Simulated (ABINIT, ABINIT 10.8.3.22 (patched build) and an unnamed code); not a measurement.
**Excitons of LiH (Fm-3m): kernels and approximations**

Aim: follow the lowest exciton of LiH (Fm-3m) as the mesh is refined.

Calculated with ABINIT 10.8.3.22 (patched build) and the unnamed code; PBE and many-body steps on it, plane waves.

The database entry behind the starting cell differs from later determinations by our own check (the deuteride, about 0.2 % short), so it need not match the best structure at ambient conditions.

## Step 1: Set-up

Symmetry: Fm-3m, No. 225, cubic system. The conventional cell has a = 4.074 Å, b = 4.074 Å, c = 4.074 Å, α = 90.00°, β = 90.00°, γ = 90.00°. Nearest to Li lie 6 H at 2.04 Å. Nearest to H lie 6 Li at 2.04 Å. Farther neighbours are not listed.

The cell and positions come from the Crystallography Open Database and are kept as given unless a step says otherwise.

## Step 2: Empty states on the mesh, 6×6×6 mesh, 38 bands

This step: ABINIT 10.8.3.22 (patched build); DFT, PBE, plane waves, norm-conserving pseudopotentials.

The sums over transitions need many empty states on a uniform mesh; this step solves for them.

The input, run.abi:

```
acell 3*1.0 Angstrom
rprim 
  0.000000000000 2.036750000000 2.036750000000
  2.036750000000 -0.000000000000 2.036750000000
  2.036750000000 2.036750000000 -0.000000000000
ntypat 2
znucl 3 1
natom 2
typat 1 2
xred 
  0.000000000000 0.000000000000 0.000000000000
  0.500000000000 0.500000000000 0.500000000000
pp_dirpath "pseudos"
pseudos "Li.upf, H.upf"
ecut 33
ngkpt 6 6 6
nshiftk 1
shiftk 0 0 0
kptopt 1
chksymbreak 0
iscf -2
irdden 1
istwfk *1
nband 38
nbdbuf 4
tolwfr 1e-09
nstep 60
prtvol 0
indata_prefix "in"
outdata_prefix "out"
tmpdata_prefix "tmp"
```

Started as:

```sh
abinit run.abi > log
```

Numbers of over 12 decimals in the logs are rounded to 6 here.

What it wrote:

```text
.Version 10.8.3.22 of ABINIT. v10.8.2 released Aug 2026.

 Symmetries : space group Fm -3 m (#225); Bravais cF (face-center cubic)
[... echo of the input left out ...]
== DATASET  1 ==================================================================
-   mpi_nproc: 1, omp_nthreads: -1 (-1 if OMP is not activated)

--- !DatasetInfo
iteration_state: {dtset: 1, }
dimensions: {natom: 2, nkpt: 16, mband: 38, nsppol: 1, nspinor: 1, nspden: 1, mpw: 1056, }
cutoff_energies: {ecut:  33.0, pawecutdg:  -1.0, }
[...]
2.20978    2.20978    2.20978    2.37938    2.37938    2.37938    2.42491    2.42491
   2.42770    2.43670    2.43670    2.43670    3.01207    3.01207    3.01207    3.23844
   3.23844    3.34822    3.34822    3.34822    3.40550    3.40556
 prteigrs : prtvol=0 or 1, do not print more k-points.

== END DATASET(S) ==============================================================
================================================================================

 -outvars: echo values of variables after computation  --------
            nband          38
             nkpt          16
          spgroup         225
 [... the other variables as echoed above ...]

 Calculation completed.
```

Wall time 6.3 s (1 MPI rank of Arm Neoverse V2, shared host); peak memory 0.06 GiB.

This step gave:

* gap: 3.022 eV
* k of the valence top: 0.5, 0.5, 0
* k of the conduction bottom: 0.5, 0.5, 0
* least direct gap: 3.022 eV
* k points computed: 16
* lowest point of the top converged band, above the valence top: 73.8909 eV

On this mesh the gap is 3.022 eV.

The density comes from a self-consistent run that is not shown.

## Step 3: Screening, 6×6×6 mesh, 34 bands, screening to 119.7 eV

The RPA dielectric matrix is built and inverted for each q.

This step: RPA screening on PBE, plane waves, norm-conserving pseudopotentials.

run.abi, as its differences from that of step 2:

```diff
@@ -20,10 +20,11 @@
 chksymbreak 0
-iscf -2
-irdden 1
 istwfk *1
-nband 38
-nbdbuf 4
-tolwfr 1e-09
-nstep 60
-prtvol 0
+occopt 1
+irdwfk 1
+optdriver 3
+nband 34
+ecuteps 4.4
+inclvkb 2
+awtr 1
+symchi 1
 indata_prefix "in"
```

Started as:

```sh
abinit run.abi > log
```

What it wrote:

```text
.Version 10.8.3.22 of ABINIT. v10.8.2 released Aug 2026.

 Symmetries : space group Fm -3 m (#225); Bravais cF (face-center cubic)
[... echo of the input left out ...]
== DATASET  1 ==================================================================
-   mpi_nproc: 1, omp_nthreads: -1 (-1 if OMP is not activated)

--- !DatasetInfo
iteration_state: {dtset: 1, }
dimensions: {natom: 2, nkpt: 16, mband: 34, nsppol: 1, nspinor: 1, nspden: 1, mpw: 1056, }
cutoff_energies: {ecut:  33.0, pawecutdg:  -1.0, }
[...]
--------------------------------------------------------------------------------
[... chi0 elements left out ...]
 For q-point:  0.000010 0.000020 0.000030
  dielectric constant =   4.1828
  dielectric constant without local fields =   4.5863

  Average fulfillment of the sum rule on Im[epsilon] for q-point    1 :     74.05  [%]
[... wings left out ...]
  q-point number  2        q = ( 0.166667, 0.000000, 0.000000) [r.l.u.]
--------------------------------------------------------------------------------
[... chi0 elements left out ...]
  Average fulfillment of the sum rule on Im[epsilon] for q-point    2 :     87.96  [%]

 [... 14 further q-points ...]
```

The job ended after 7.4 s (1 MPI rank; peak memory 0.13 GiB).

Numbers from this step:

```yaml
eps_infinity_with_local_fields_on_this_mesh_along_the_program_s_q_direction: 4.183
the_same_without_local_fields: 4.586
plasma_frequency: 18.07 eV
plane_waves_in_the_screening_matrix: 59
```

Local fields lower ε∞ by 9 %.

## Step 4: Self-energy, 6×6×6 mesh, 34 bands, screening to 119.7 eV

The self-energy is evaluated for the states that the input lists, and the levels follow from it, in one-shot runs by the linearised quasiparticle equation.

This step: G0W0 on PBE, plane waves, norm-conserving pseudopotentials.

run.abi, as its differences from that of step 3:

```diff
@@ -23,8 +23,17 @@
 irdwfk 1
-optdriver 3
+optdriver 4
 nband 34
+gwcalctyp 0
+ecutsigx 33
+symsigma 1
+nkptgw 2
+kptgw 
+  0.5000000000 0.5000000000 0.0000000000
+  0.0000000000 0.0000000000 0.0000000000
+bdgw 
+  1 5
+  1 6
 ecuteps 4.4
-inclvkb 2
-awtr 1
-symchi 1
+irdscr 1
+ppmodel 1
 indata_prefix "in"
```

Started as:

```sh
abinit run.abi > log
```

What it wrote:

```text
.Version 10.8.3.22 of ABINIT. v10.8.2 released Aug 2026.

 Symmetries : space group Fm -3 m (#225); Bravais cF (face-center cubic)
[... echo of the input left out ...]
== DATASET  1 ==================================================================
-   mpi_nproc: 1, omp_nthreads: -1 (-1 if OMP is not activated)

--- !DatasetInfo
iteration_state: {dtset: 1, }
dimensions: {natom: 2, nkpt: 16, mband: 34, nsppol: 1, nspinor: 1, nspden: 1, mpw: 1056, }
cutoff_energies: {ecut:  33.0, pawecutdg:  -1.0, }
[...]
Band     E0 <VxcDFT>   SigX SigC(E0)      Z dSigC/dE  Sig(E)    E-E0       E
[...]
5  17.057  -8.963  -2.437  -5.323   0.698  -0.433  -8.124   0.839  17.896
        6  17.057  -8.963  -2.437  -5.323   0.698  -0.433  -8.124   0.839  17.896

== END DATASET(S) ==============================================================
================================================================================

 -outvars: echo values of variables after computation  --------
           etotal      0.0000000000E+00
            nband          34
             nkpt          16
          spgroup         225
 [... the other variables as echoed above ...]

 Calculation completed.
```

Elapsed: 2.6 s, on 1 MPI rank; peak memory 0.14 GiB.

This step gave:

```
G0W0 gap on the points computed              : 4.835 eV
starting gap on the mesh                     : 3.022 eV
k of the valence top                         : 0.5, 0.5, 0
k of the conduction bottom                   : 0.5, 0.5, 0
least direct G0W0 gap on the computed points : 4.835 eV
```

The gap on the mesh goes from 3.02 eV to 4.83 eV, a correction of +1.81 eV.

The gap opens by 1.813 eV; the next steps shift the empty bands rigidly by 1.813 eV.

## Step 5: Excitons

Optical absorption needs the electron-hole interaction, solved here in a basis of vertical transitions on the mesh.

This step: Bethe-Salpeter equation on PBE with a scissors shift, plane waves, norm-conserving pseudopotentials.

run.abi, as its differences from that of step 4:

```diff
@@ -23,17 +23,17 @@
 irdwfk 1
-optdriver 4
-nband 34
-gwcalctyp 0
-ecutsigx 33
-symsigma 1
-nkptgw 2
-kptgw 
-  0.5000000000 0.5000000000 0.0000000000
-  0.0000000000 0.0000000000 0.0000000000
-bdgw 
-  1 5
-  1 6
-ecuteps 4.4
+optdriver 99
+bs_calctype 1
+mbpt_sciss 1.813 eV
+bs_loband 1
+nband 4
+bs_exchange_term 1
+bs_coulomb_term 11
+bs_coupling 0
+bs_algorithm 1
+bs_freq_mesh 0 11 0.1 eV
+zcut 0.15 eV
+ecuteps 4
+ecutwfn 16.5
+inclvkb 2
 irdscr 1
-ppmodel 1
 indata_prefix "in"
```

Started as:

```sh
abinit run.abi > log
```

What it wrote:

```text
.Version 10.8.3.22 of ABINIT. v10.8.2 released Aug 2026.

 Symmetries : space group Fm -3 m (#225); Bravais cF (face-center cubic)
[... echo of the input left out ...]
== DATASET  1 ==================================================================
-   mpi_nproc: 1, omp_nthreads: -1 (-1 if OMP is not activated)

--- !DatasetInfo
iteration_state: {dtset: 1, }
dimensions: {natom: 2, nkpt: 16, mband: 4, nsppol: 1, nspinor: 1, nspden: 1, mpw: 375, }
cutoff_energies: {ecut:  16.5, pawecutdg:  -1.0, }
electrons: {nelect:   4.00000000E+00, charge:   0.00000000E+00, occopt:   1.00000000E+00, tsmear:   1.00000000E-02, }

 Exciton: Calculation of dielectric properties by solving the Bethe-Salpeter equation
 in frequency domain and reciprocal space on a transitions basis set.
 Based on a program developed by L. Reining, V. Olevano, F. Sottile,
 S. Albrecht, and G. Onida. Incorporated in ABINIT by M. Giantomassi.

.Using double precision arithmetic ; gwpc =  8

[... cell and pseudopotentials left out ...]
--------------------------------------------------------------------------------

 ==== K-mesh for the wavefunctions ====
 Number of points in the irreducible wedge :    16
[... list of points left out ...]
 Together with 48 symmetry operations and time-reversal symmetry
 yields   216 points in the full Brillouin Zone.

 ==== Q-mesh for the screening function ====
 Number of points in the irreducible wedge :    16
[... list of points left out ...]
 Together with 48 symmetry operations and time-reversal symmetry
 yields   216 points in the full Brillouin Zone.

 vcoul_init : cutoff-mode = AUXILIARY_FUNCTION
 q-points for optical limit:   1
     1)      0.000010    0.000020    0.000030
 setmesh: FFT mesh size selected  =    15x   15x   15
          total number of points  =         3375

 ==== Fundamental parameters for the solution of the Bethe-Salpeter equation: ====
 Algorithm: Direct diagonalization.
 Dimension of the v, W matrices,  npweps  = 59
 Cutoff for the wavefunctions,    npwwfn  = 339
 Number of k-points in the IBZ,   nkibz   = 16
 Highest empty band included,     nband   = 4
 === Spin UP ===
 Number of resonant transitions          864
 Lowest occupied state                   1
 Highest occupied state                  2
 Lowest unoccupied state                 3
 Highest unoccupied state                4
 Minimum frequency [eV]           Emin    =   0.00
 Maximum frequency [eV]           Emax    =  11.00
 Frequency step [eV]              dE      =   0.10
 Lorentzian broadening [eV]       eta     =   0.15
 RPA L0 with KS energies and KS wavefunctions
 Scissors operator energy [eV] =          1.81
 Local fields effects (v term) included
 Excitonic effects (W term) included
 Full W_GG' included
 W is read from an external SCR file
 Resonant-only calculation (Hermitian case)

 Calculating epsilon_Macro(q-->0,w), along the following directions:
 q = (  0.707337  0.000000  0.000000) [r.l.u.]
 q = (  0.000000  0.707337  0.000000) [r.l.u.]
 q = (  0.000000  0.000000  0.707337) [r.l.u.]
 q = ( -0.000000  0.612571  0.612571) [r.l.u.]
 q = (  0.612571  0.000000  0.612571) [r.l.u.]
 q = (  0.612571  0.612571  0.000000) [r.l.u.]
 Number of electrons calculated from density =    3.9945; Expected =    4.0000
 average of density, n =  0.035029
 r_s =    1.8960
 omega_plasma =   18.0538 [eV]

. Writing resonant excitonic Hamiltonian on file out_BSR; file size=   0.01 [Gb].
 Direct diagonalization of the resonant excitonic Hamiltonian, Matrix size= 864
. Using LAPACK sequential version.
 Excitonic eigenvalues in eV up to n=   32
   4.18978   4.19078   4.20341   5.30231   5.30430   5.31739   5.33809   5.34221
   5.34937   5.35260   5.35396   5.35545   5.36850   5.37049   5.37401   6.69014
   6.70848   6.76185   6.85699   6.86087   6.87156   6.87298   6.87626   6.87753
   6.88044   6.88112   6.88200   6.88485   6.88865   6.89330   6.89656   6.89710

 First excitonic eigenvalue=    4.19 [eV]
 Last  excitonic eigenvalue=   62.89 [eV]

 GW  direct gap       4.84  0.00 [eV]
 EXC direct gap       4.19  0.00 [eV]
 EXC binding energy   0.65  0.00 [eV]

 Excitonic eigenvalues up to the GW energy gap [eV]
  1 (  4.19  0.00)
  2 (  4.19  0.00)
  3 (  4.20  0.00)

 Macroscopic dielectric function:
 omega [eV] <KS_RPA_nlf>  <GW_RPA_nlf>  <BSE>
   0.0000   4.4424   0.0000   3.5546   0.0000   3.8895   0.0000
   0.1000   4.4439   0.0047   3.5551   0.0016   3.8903   0.0024
   0.2000   4.4486   0.0094   3.5567   0.0032   3.8927   0.0047
   0.3000   4.4564   0.0142   3.5594   0.0048   3.8966   0.0071
   0.4000   4.4674   0.0191   3.5631   0.0064   3.9022   0.0096
   0.5000   4.4817   0.0242   3.5679   0.0080   3.9094   0.0121
   0.6000   4.4994   0.0295   3.5738   0.0097   3.9182   0.0146
   0.7000   4.5208   0.0350   3.5808   0.0114   3.9288   0.0172
   0.8000   4.5459   0.0410   3.5890   0.0131   3.9411   0.0199
   0.9000   4.5751   0.0473   3.5983   0.0149   3.9552   0.0226

 Writing KS-RPA macroscopic dielectric function without local fields to file: out_RPA_NLF_MDF
 Writing GW-RPA macroscopic dielectric function without local fields to file: out_GW_NLF_MDF
 Writing EXC Macroscopic dielectric function to file: out_EXC_MDF

== END DATASET(S) ==============================================================
================================================================================

 -outvars: echo values of variables after computation  --------
           etotal      0.0000000000E+00
            nband           4
             nkpt          16
          spgroup         225
 [... the other variables as echoed above ...]

 Calculation completed.
```

It took 15 s on 1 MPI rank; peak memory 0.07 GiB.

This step gave:

```
direct gap of the transition levels                            : 4.835 eV
transitions in the window                                      : 864
first strong exciton (over a fiftieth of the strongest listed) : 4.190 eV
lowest state                                                   : 4.190 eV
binding of the lowest state below the direct gap               : 0.6452 eV
Coulomb term of one mesh cell                                  : 0.6350 eV
```

The binding is 1.0 times the screened Coulomb term of one mesh cell (0.63 eV), so it is not shown settled.

The lowest state lies at 4.190 eV, 0.645 eV under the direct gap.

Lines within 3 meV are set at the lowest of them, and the highest group, which the list may cut short, is left out. Exciton lines, with heights relative to the strongest:

```csv
position (eV),lines merged,"oscillator strength, relative"
4.190,2,70
4.203,1,25
5.302,2,36
5.317,1,13
5.338,1,0.4
5.342,1,2.1
5.349,1,1.5
5.353,3,100
5.369,2,0.0
5.374,1,0.0
```

The ε₂ has structure finer than the step of the table below, so its rows give means over 0.5 eV, whole bins alone (the curve runs from 0 to 10.9 eV). Peaks (eV: height): BSE 4.20: 7.22, 5.30: 10.7, 7.30: 12.1, 8.30: 8.03, 9.20: 4.67; no electron-hole interaction 4.80: 5.94, 6.00: 11.2, 7.90: 13.4, 9.10: 9.79, 9.90: 4.54, 10.50: 4.12; Kohn-Sham, no shift 3.00: 6.12, 4.20: 10.9, 6.10: 13.6, 7.30: 9.68, 8.00: 4.57, 8.70: 3.97.

Mean over the three Cartesian directions of q; broadening 0.15 eV; transition window only. Limits: finite bands, cutoff and mesh; exciton not shown settled in the k mesh. The ε₂ by photon energy; means over each step:

```csv
photon energy (eV),BSE,no electron-hole interaction,"Kohn-Sham, no shift"
0.5,0.0121,0.00807,0.0245
1.0,0.0256,0.0168,0.0549
1.5,0.0426,0.0272,0.103
2.0,0.0667,0.0405,0.211
2.5,0.107,0.0592,0.723
3.0,0.191,0.0894,3.87
3.5,0.483,0.148,1.46
4.0,3.46,0.313,5.96
4.5,2.55,1.71,3.19
5.0,3.24,3.38,1.08
5.5,6.04,1.82,4.13
6.0,1.28,7.05,10.00
6.5,3.49,1.51,3.64
7.0,8.49,1.41,4.99
7.5,6.65,6.45,4.89
8.0,3.87,9.11,3.54
8.5,6.09,2.52,2.95
9.0,3.05,6.88,2.14
9.5,3.01,3.11,1.85
10.0,2.14,3.31,1.89
10.5,1.32,2.97,0.955
```

## Step 6: Triplet (no exchange term)

run.abi, as its differences from that of step 5:

```diff
@@ -28,3 +28,3 @@
 nband 4
-bs_exchange_term 1
+bs_exchange_term 0
 bs_coulomb_term 11
@@ -32,3 +32,3 @@
 bs_algorithm 1
-bs_freq_mesh 0 11 0.1 eV
+bs_freq_mesh 0 9 0.05 eV
 zcut 0.15 eV
```

Started as:

```sh
abinit run.abi > log
```

What it wrote:

```text
.Version 10.8.3.22 of ABINIT. v10.8.2 released Aug 2026.

 Symmetries : space group Fm -3 m (#225); Bravais cF (face-center cubic)
[... echo of the input left out ...]
== DATASET  1 ==================================================================
-   mpi_nproc: 1, omp_nthreads: -1 (-1 if OMP is not activated)

--- !DatasetInfo
iteration_state: {dtset: 1, }
dimensions: {natom: 2, nkpt: 16, mband: 4, nsppol: 1, nspinor: 1, nspden: 1, mpw: 375, }
cutoff_energies: {ecut:  16.5, pawecutdg:  -1.0, }
electrons: {nelect:   4.00000000E+00, charge:   0.00000000E+00, occopt:   1.00000000E+00, tsmear:   1.00000000E-02, }

 Exciton: Calculation of dielectric properties by solving the Bethe-Salpeter equation
 in frequency domain and reciprocal space on a transitions basis set.
 Based on a program developed by L. Reining, V. Olevano, F. Sottile,
 S. Albrecht, and G. Onida. Incorporated in ABINIT by M. Giantomassi.

.Using double precision arithmetic ; gwpc =  8

[... cell and pseudopotentials left out ...]
--------------------------------------------------------------------------------

 ==== K-mesh for the wavefunctions ====
 Number of points in the irreducible wedge :    16
[... list of points left out ...]
 Together with 48 symmetry operations and time-reversal symmetry
 yields   216 points in the full Brillouin Zone.

 ==== Q-mesh for the screening function ====
 Number of points in the irreducible wedge :    16
[... list of points left out ...]
 Together with 48 symmetry operations and time-reversal symmetry
 yields   216 points in the full Brillouin Zone.

 vcoul_init : cutoff-mode = AUXILIARY_FUNCTION
 q-points for optical limit:   1
     1)      0.000010    0.000020    0.000030
 setmesh: FFT mesh size selected  =    15x   15x   15
[...]
q = (  0.612571  0.612571  0.000000) [r.l.u.]
 Number of electrons calculated from density =    3.9945; Expected =    4.0000
 average of density, n =  0.035029
 r_s =    1.8960
 omega_plasma =   18.0538 [eV]

. Writing resonant excitonic Hamiltonian on file out_BSR; file size=   0.01 [Gb].
 Direct diagonalization of the resonant excitonic Hamiltonian, Matrix size= 864
. Using LAPACK sequential version.
 Excitonic eigenvalues in eV up to n=   32
   4.17669   4.17801   4.19809   5.28009   5.28359   5.30452   5.33575   5.33721
   5.33855   5.34114   5.34301   5.34818   5.36700   5.37016   5.37251   6.59108
   6.62546   6.65124   6.80790   6.84816   6.85101   6.86583   6.86797   6.86902
   6.87194   6.87628   6.87760   6.88014   6.88086   6.88145   6.88841   6.89058

 First excitonic eigenvalue=    4.18 [eV]
 Last  excitonic eigenvalue=   62.88 [eV]

 GW  direct gap       4.84  0.00 [eV]
 EXC direct gap       4.18  0.00 [eV]
 EXC binding energy   0.66  0.00 [eV]

 Excitonic eigenvalues up to the GW energy gap [eV]
  1 (  4.18  0.00)
  2 (  4.18  0.00)
  3 (  4.20  0.00)

 Macroscopic dielectric function:
 omega [eV] <KS_RPA_nlf>  <GW_RPA_nlf>  <BSE>
   0.0000   4.4424   0.0000   3.5546   0.0000   4.0620   0.0000
   0.0500   4.4428   0.0023   3.5547   0.0008   4.0622   0.0014
   0.1000   4.4439   0.0047   3.5551   0.0016   4.0629   0.0027
[...]
0.4000   4.4674   0.0191   3.5631   0.0064   4.0764   0.0109
   0.4500   4.4741   0.0216   3.5653   0.0072   4.0803   0.0123

 Writing KS-RPA macroscopic dielectric function without local fields to file: out_RPA_NLF_MDF
 Writing GW-RPA macroscopic dielectric function without local fields to file: out_GW_NLF_MDF
 Writing EXC Macroscopic dielectric function to file: out_EXC_MDF

== END DATASET(S) ==============================================================
================================================================================

 -outvars: echo values of variables after computation  --------
           etotal      0.0000000000E+00
            nband           4
             nkpt          16
          spgroup         225
 [... the other variables as echoed above ...]

 Calculation completed.
```

Wall time 15 s (1 MPI rank); peak memory 0.07 GiB.

The lowest triplet lies at 4.177 eV; without spin-orbit coupling triplets are dark, so no spectrum is read.

(Part 1 of 3 ends here.)

[Paths, hosts, dates, memory and timing lines, banners, echoed tables and standing remarks are left out of the program output.]

[Logs are printed without paths, hosts, clocks, repeated set-up lines and the standing remarks that a program may print on its own settings, such as how far it seeks lower states.]

[Runs of the session that timed out or met a known fault of the program may be left out.]

[Hosts, paths, dates, database ids (printed as entryN), source tags and the programs' standing remarks are cut or masked in the printed files.]

[G0W0 gaps are taken among the corrected bands and points alone; a level outside them can change the order at an edge.]

[Where the unnamed code stands beside ABINIT at settings called matched, ABINIT's density can come from a denser mesh and the files from another edition; pairs whose starting gaps differed by over 0.03 eV were left out, so agreement reads better than it is.]
